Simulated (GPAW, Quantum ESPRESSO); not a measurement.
# Near-edge structure at the O K edge of CsFeO2 (Fd-3m)

What does one-electron theory with a core hole give for the O K edge of CsFeO2 (Fd-3m)?

Program: GPAW 26.7.0. Level of theory: X-ray absorption from dipole matrix elements to empty bands, plane-wave PAW LDA+U. Results are calculated unless marked as measured.

Most raw output is cut from this account.

### Step 1. Set-up

It takes space group Fd-3m (No. 227, cubic). Conventional cell: a = 8.601 Å, b = 8.601 Å, c = 8.601 Å, α = 90.00°, β = 90.00°, γ = 90.00°. Nearest to Cs lie 12 O at 3.57 Å and 4 Cs at 3.72 Å and 4 Fe at 3.72 Å. Nearest to Fe lie 4 O at 1.86 Å. Nearest to O lie 2 Fe at 1.86 Å and 6 Cs at 3.57 Å. Farther neighbours and most contacts between anions are not listed.

As a file:

```xyz
8
Lattice="0.0000 4.3006 4.3006 4.3006 0.0000 4.3006 4.3006 4.3006 0.0000" Properties=species:S:1:pos:R:3 pbc="T T T"
Cs    4.3006    4.3006    4.3006
Cs    6.4509    6.4509    6.4509
Fe    0.0000    0.0000    0.0000
Fe    2.1503    2.1503    2.1503
O     1.0752    1.0752    1.0752
O     3.2255    3.2255    1.0752
O     3.2255    1.0752    3.2255
O     1.0752    3.2255    3.2255
```

### Step 2. The field without a hole

A plain self-consistent run shows whether there is a gap and which moments survive; both decide the set-up of the core-hole run.

Contents of scf.py:

```python
import numpy as np
from ase import Atoms
from ase.parallel import parprint, paropen
from gpaw import GPAW, PW, FermiDirac, Mixer, MixerDif, setup_paths
from gpaw.test import gen
setup_paths.insert(0, '.')
gen('O', name='nch1s', xcname='LDA', corehole=(1, 0, 0), write_xml=True)
from gpaw.mpi import world
world.barrier()

atoms = Atoms('Cs2Fe2O4',
    cell=[[0, 4.30062518, 4.30062518],
     [4.30062518, 0, 4.30062518],
     [4.30062518, 4.30062518, 0]],
    scaled_positions=[[0.5, 0.5, 0.5],
     [0.75, 0.75, 0.75],
     [0, 0, 0],
     [0.25, 0.25, 0.25],
     [0.125, 0.125, 0.125],
     [0.125, 0.125, 0.625],
     [0.125, 0.625, 0.125],
     [0.625, 0.125, 0.125]],
    magmoms=[0.0, 0.0, 4.0, -4.0, 0.0, 0.0, 0.0, 0.0],
    pbc=True)
atoms.calc = calc = GPAW(legacy_gpaw=True, mode=PW(500, force_complex_dtype=True), xc='LDA', setups={'Fe': ':d,5.3', 4: 'nch1s'},
    kpts={'size': (3, 3, 3), 'gamma': True}, occupations=FermiDirac(0.05),
    charge=0, mixer=MixerDif(0.05, 8, 50), maxiter=150,
    convergence={'density': 0.0001, 'eigenstates': 1e-6}, txt='scf.txt')
energy = atoms.get_potential_energy() + calc.get_reference_energy()
ef = calc.get_fermi_level()
out = dict(energy=energy, fermi=ef, forces=atoms.get_forces().tolist(), magmoms=atoms.get_magnetic_moments().tolist())
parprint(f'all-electron energy {energy:.4f} eV, Fermi level {ef:.4f} eV')
ev = np.array([[calc.get_eigenvalues(k, s) for k in range(len(calc.get_ibz_k_points()))] for s in range(calc.get_number_of_spins())])
out['homo'], out['lumo'], out['counts'] = ev[ev < ef].max(), ev[ev > ef].min(), sorted(set((ev < ef).sum((0, 2)).tolist()))
out['filled'] = (ev[:, 0] < ef).sum(1).tolist()
import json
with paropen('out.json', 'w') as f:
    json.dump(out, f)
```

The run is started by

```bash
$ OMP_NUM_THREADS=1 mpirun -n 4 gpaw python scf.py
```

The mesh shows a gap of 3.50 eV, so the hole is first treated in a charged cell, without the excited electron.

Site moments (μB): 0.00, 0.00, 4.03, -4.03, 0.00, 0.00, 0.00, 0.00.

### Step 3. Cell without a hole, the energy reference

The photon energy needs a difference of total energies, so the cell and mesh of the coming hole run are first run without a hole.

scf.py, as its differences from that of step 2:

```diff
@@ -25,3 +25,3 @@
 atoms.calc = calc = GPAW(legacy_gpaw=True, mode=PW(500, force_complex_dtype=True), xc='LDA', setups={'Fe': ':d,5.3', 4: 'nch1s'},
-    kpts={'size': (3, 3, 3), 'gamma': True}, occupations=FermiDirac(0.05),
+    kpts={'size': (4, 4, 4), 'gamma': True}, occupations=FermiDirac(0.02),
     charge=0, mixer=MixerDif(0.05, 8, 50), maxiter=150,
```

Reference energy: -500548.311 eV with the cores included.

### Step 4. Spectrum with FCH, O atom 5

The holes are 6.1 Å apart. In GPAW the data set carries the hole's charge, so charge=0 means a charged cell and charge=-1 a neutral one. The excited electron is left out and a uniform background balances the charge. After the field has converged, empty bands are computed with the density fixed and the dipole matrix elements are summed.

The absorber has 2 Fe at 1.86 Å (linear, site symmetry -3m).

Contents of xas.py:

```python
import numpy as np
from ase import Atoms
from ase.parallel import parprint, paropen
from gpaw import GPAW, PW, FermiDirac, Mixer, MixerDif, setup_paths
from gpaw.test import gen
setup_paths.insert(0, '.')
gen('O', name='fch1s', xcname='LDA', corehole=(1, 0, 1), write_xml=True)
from gpaw.mpi import world
world.barrier()

atoms = Atoms('Cs2Fe2O4',
    cell=[[0, 4.30062518, 4.30062518],
     [4.30062518, 0, 4.30062518],
     [4.30062518, 4.30062518, 0]],
    scaled_positions=[[0.5, 0.5, 0.5],
     [0.75, 0.75, 0.75],
     [0, 0, 0],
     [0.25, 0.25, 0.25],
     [0.125, 0.125, 0.125],
     [0.125, 0.125, 0.625],
     [0.125, 0.625, 0.125],
     [0.625, 0.125, 0.125]],
    magmoms=[0.0, 0.0, 4.0, -4.0, 0.0, 0.0, 0.0, 0.0],
    pbc=True)
atoms.calc = calc = GPAW(legacy_gpaw=True, mode=PW(500, force_complex_dtype=True), xc='LDA', setups={'Fe': ':d,5.3', 4: 'fch1s'},
    kpts={'size': (4, 4, 4), 'gamma': True}, occupations=FermiDirac(0.02),
    charge=0, mixer=MixerDif(0.05, 8, 50), maxiter=150,
    convergence={'density': 0.0001, 'eigenstates': 1e-6}, txt='scf.txt')
energy = atoms.get_potential_energy() + calc.get_reference_energy()
ef = calc.get_fermi_level()
out = dict(energy=energy, fermi=ef, forces=atoms.get_forces().tolist(), magmoms=atoms.get_magnetic_moments().tolist())
parprint(f'all-electron energy {energy:.4f} eV, Fermi level {ef:.4f} eV')
ev = np.array([[calc.get_eigenvalues(k, s) for k in range(len(calc.get_ibz_k_points()))] for s in range(calc.get_number_of_spins())])
out['homo'], out['lumo'], out['counts'] = ev[ev < ef].max(), ev[ev > ef].min(), sorted(set((ev < ef).sum((0, 2)).tolist()))
out['filled'] = (ev[:, 0] < ef).sum(1).tolist()

from ase.units import Ha
from gpaw.xas import dipole_matrix_elements
nb = int(calc.get_number_of_electrons() / 2) + 108
top, nb = nb, nb + 8 + nb // 12
nscf = calc.fixed_density(kpts={'size': (5, 5, 5), 'gamma': True}, nbands=nb,
    convergence={'bands': top, 'eigenstates': 5e-3}, maxiter=60, txt='nscf.txt')
cell = atoms.cell.array
ops = [cell.T @ U.T @ np.linalg.inv(cell.T) for U in nscf.wfs.kd.symmetry.op_scc]
filled = [29, 29]  # bands filled in the ground state, by spin
E = np.arange(-6, 34, 0.1)
fwhm = np.interp(E, [4, 25], [0.9, 3.5])
Y, X, zero, highest = 0, 0, 1e9, 1e9
for spin in range(nscf.get_number_of_spins()):
    wfs = nscf.wfs
    mine = wfs.bd.get_slice()  # this rank's bands
    A = dipole_matrix_elements(wfs.setups[4])
    eps = np.zeros((wfs.kd.nibzkpts, nb))
    d = np.zeros((3, A.shape[1], wfs.kd.nibzkpts, nb), complex)
    for kpt in wfs.kpt_u:
        if kpt.s == spin and 4 in kpt.P_ani:
            eps[kpt.k, mine] = kpt.eps_n * Ha
            d[:, :, kpt.k, mine] = (kpt.weight * wfs.nspins / 2) ** 0.5 * np.inner(A, kpt.P_ani[4])
    world.sum(eps)
    world.sum(d)
    T = np.einsum('amkn,bmkn->abkn', d, d.conj()).real
    T = sum(np.einsum('ai,ijkn,bj->abkn', R, T, R) for R in ops) / len(ops)
    empty = np.ones_like(eps, bool) & (np.arange(nb) >= filled[spin])
    zero, highest = min(zero, eps[empty].min()), min(highest, eps[:, top - 1].min())
    lines = [(eps, T, empty)] if spin == 0 else lines + [(eps, T, empty)]
for eps, T, empty in lines:
    f = np.einsum('aakn->akn', T).reshape(3, -1)
    x = eps.ravel() - zero
    w = np.interp(x, E, fwhm) / 2.35482
    g = np.exp(-0.5 * ((E[:, None] - x) / w) ** 2) / (w * (2 * np.pi) ** 0.5)
    Y = Y + (f * empty.ravel()) @ g.T
    X = X + (f * ~empty.ravel()) @ g.T
out.update(E=E.round(2).tolist(), xas=Y.tolist(), xes=X.tolist(), zero=zero, valid=highest - zero, nk=len(eps), nb=nb)
for i in range(0, len(E), 10):
    parprint(f'{E[i]:7.2f}', *(f'{v:10.3e}' for v in Y[:, i]))
import json
with paropen('out.json', 'w') as f:
    json.dump(out, f)
```

The run is started by

```bash
$ OMP_NUM_THREADS=1 mpirun -n 4 gpaw python xas.py
```

The O K spectrum, O atom 5, full core hole (charged cell) (energy from the lowest empty level; intensity scaled to a mean of 1 over the first 20 eV):

```tsv
E (eV)	intensity
-2.00	0.00
-1.25	0.00
-0.50	0.38
0.25	2.36
1.00	1.05
1.75	0.54
2.50	1.10
3.25	1.07
4.00	0.84
4.75	1.04
5.50	1.20
6.25	1.45
7.00	1.34
7.75	1.41
8.50	1.34
9.25	1.00
10.00	0.80
10.75	0.86
11.50	0.98
12.25	0.94
13.00	0.84
13.75	0.83
14.50	0.86
15.25	0.86
16.00	0.81
16.75	0.75
17.50	0.72
18.25	0.72
19.00	0.74
19.75	0.77
20.50	0.79
21.25	0.80
22.00	0.81
22.75	0.83
23.50	0.88
24.25	0.92
25.00	0.96
25.75	0.99
26.50	1.04
27.25	1.11
28.00	1.18
28.75	1.20
29.50	1.15
30.25	1.06
31.00	0.94
31.75	0.84
```

Main maxima below 24 eV (height): 0.4 eV (2.45), 2.8 eV (1.19), 6.2 eV (1.45), 8.0 eV (1.43) and 11.7 eV (0.99). A K edge sees empty p states; the first features are O p mixed into the empty d states of the Fe neighbours, and the broad ones above probably into the cations' higher empty bands.

The hole costs E(hole) − E(ground) = 518.67 eV, and the lowest empty level of the hole cell on the spectrum's mesh lies at 6.93 eV, which puts the zero at 525.60 eV. The functional and the charged cell's background leave an error in such absolute values: in the free atom LDA prices this hole 4.1 eV below PBE (computed apart), and PBE is itself good to a few eV.

### Step 5. Excitation energy, O atom 5

With the excited electron kept in the cell the system stays neutral, and the energy difference is an excitation energy by itself. In a small cell that electron takes up a good share of the lowest empty band, or all of one, which shifts the value from the true onset.

Changed against the first core-hole run: core hole to XCH, with the smearing that suits a partly filled band.

scf.py, as its differences from that of step 3:

```diff
@@ -6,3 +6,3 @@
 setup_paths.insert(0, '.')
-gen('O', name='nch1s', xcname='LDA', corehole=(1, 0, 0), write_xml=True)
+gen('O', name='fch1s', xcname='LDA', corehole=(1, 0, 1), write_xml=True)
 from gpaw.mpi import world
@@ -24,5 +24,5 @@
     pbc=True)
-atoms.calc = calc = GPAW(legacy_gpaw=True, mode=PW(500, force_complex_dtype=True), xc='LDA', setups={'Fe': ':d,5.3', 4: 'nch1s'},
-    kpts={'size': (4, 4, 4), 'gamma': True}, occupations=FermiDirac(0.02),
-    charge=0, mixer=MixerDif(0.05, 8, 50), maxiter=150,
+atoms.calc = calc = GPAW(legacy_gpaw=True, mode=PW(500, force_complex_dtype=True), xc='LDA', setups={'Fe': ':d,5.3', 4: 'fch1s'},
+    kpts={'size': (4, 4, 4), 'gamma': True}, occupations=FermiDirac(0.04),
+    charge=-1, mixer=MixerDif(0.05, 8, 50), maxiter=150,
     convergence={'density': 0.0001, 'eigenstates': 1e-6}, txt='scf.txt')
```

The run is started by

```bash
$ OMP_NUM_THREADS=1 mpirun -n 4 gpaw python scf.py
```

The run stopped without converging, so none of its numbers is a property of the system.

The iterations didn't settle within their limit, so this step gives no result.

### Step 6. Runs not followed above

These runs aren't followed: redraws of a spectrum that repeat one shown, runs with a planted fault or a state judged unsound, or a program's part that gave no sound spectrum.

| program | step | status | elapsed |
| --- | --- | --- | --- |
| Quantum ESPRESSO | ground state | timeout | 12 min |

### Step 7. Results

| Quantity | Value |
| --- | --- |
| absorber and edge | O K, atom 5 of the ground-state input (counted from 1) |
| surroundings | 2 Fe at 1.86 Å (linear, site symmetry -3m) |
| highest intensity below 16 eV | 0.4 eV above the zero, height 2.45 |
| photon energy of the zero (spin-polarised hole, raw) | 525.6 eV (LDA puts this hole about 4 eV below PBE, itself good to a few eV) |

In words: The O K edge of atom 5, with 2 Fe at 1.86 Å (linear, site symmetry -3m), has its highest intensity of the first 16 eV at 0.4 eV above the zero, near 526 eV in photon energy (LDA puts this hole about 4 eV below PBE, itself good to a few eV), 2.4 times the mean level of the first 20 eV (Gaussian full width 0.9 eV up to 4 eV, rising linearly to 3.5 eV at 25 eV). The same cell was also set up in Quantum ESPRESSO; that part failed, was judged unsound or used a data set known to give false states; its runs are listed without their results. The hole lies in one spin channel, while the script sums the empty states of both and takes the lower zero; where the two channels are split, this blurs and shifts the curve. The spins start antiferromagnetically in a simple order, which needn't be the measured one; gap and edge can depend on it. The holes are only 6.1 Å apart, so the shape is probably not converged with cell size; no larger cell was run here. The mesh is coarse (0.25 Å⁻¹ between points), so small maxima may be mesh ripples. The structure is a computed Materials Project entry and may be a hypothetical form.

[Logs are printed without paths, hosts, clocks, repeated set-up lines and the standing remarks that a program may print on its own settings, such as how far it seeks lower states.]

[Hosts, paths, dates, database ids (printed as entryN), source tags and the programs' standing remarks are cut or masked in the printed files.]

[Lists of maxima count a maximum above −3 eV only where it reaches 4 % of the highest in the window and stands out from its surroundings by 2 % of it (1.5 % where it reaches 55 %); shoulders and weaker maxima are passed over, and of the rest the first, up to two pre-edge ones and the few strongest are named.]

[This study's Quantum ESPRESSO runs used version 7.5.]
